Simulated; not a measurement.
```xyz
5
Lattice="-2.194 2.194 4.980 2.194 -2.194 4.980 2.194 2.194 -4.980" Properties=species:S:1:pos:R:3 pbc="T T T" subject="Tc of BaSi3Pt (I4mm) from its phonons" method="DFT PBEsol, scalar-relativistic, plane waves, PAW; PAW set soft_1" program="unnamed code" settings_of_one_run="cutoff 420 eV, 8×8×8 k-mesh, Methfessel-Paxton occupations, smearing width 0.2 eV, 16×16×16 scattering mesh, 2×2×2 q-mesh, PAW set soft 1" cost="7 runs, 24 min in all on 8 threads of Arm Neoverse V2, shared host (the runs of this entry)" notes="The program’s warnings: phonon interpolation lacks quadrupole term. No spin–orbit coupling, which matters for Pt. By the run’s own test λ is not converged in the fine mesh: it moves by 8 % between the two finest. The run’s transport test calls it not converged in the mesh; ρ(300 K) moves by 6 % in the component that moves most. These meshes are coarse. μ* is a typed number, phonons are harmonic, and spin fluctuations are left out; at μ* = 0.13 McMillan’s formula turns 1 % in λ into about 5.8 % in Tc." meshes="q 2×2×2, k 8×8×8, scattering 16×16×16" coupling_constant_lambda="0.463" log_mean_phonon_energy_omega_log="21.8 meV" allen_dynes_tc_at_mu_star_0p1="2.26 K" allen_dynes_tc_at_mu_star_0p13="1.24 K" anisotropic_eliashberg_tc_at_mu_star_0p1="2.12 K" anisotropic_eliashberg_tc_at_mu_star_0p13="1.15 K"
Ba    0.000    0.000    5.981
Si    0.000    0.000    9.918
Si    2.194    0.000    3.556
Si    0.000    2.194    3.556
Pt    0.000    0.000    2.473
```

[Logs are printed without paths, hosts, clocks, repeated set-up lines and the standing remarks that a program may print on its own settings, such as how far it seeks lower states.]

[Hosts, paths, dates, database ids (printed as entryN), source tags and the programs' standing remarks are cut or masked in the printed files.]
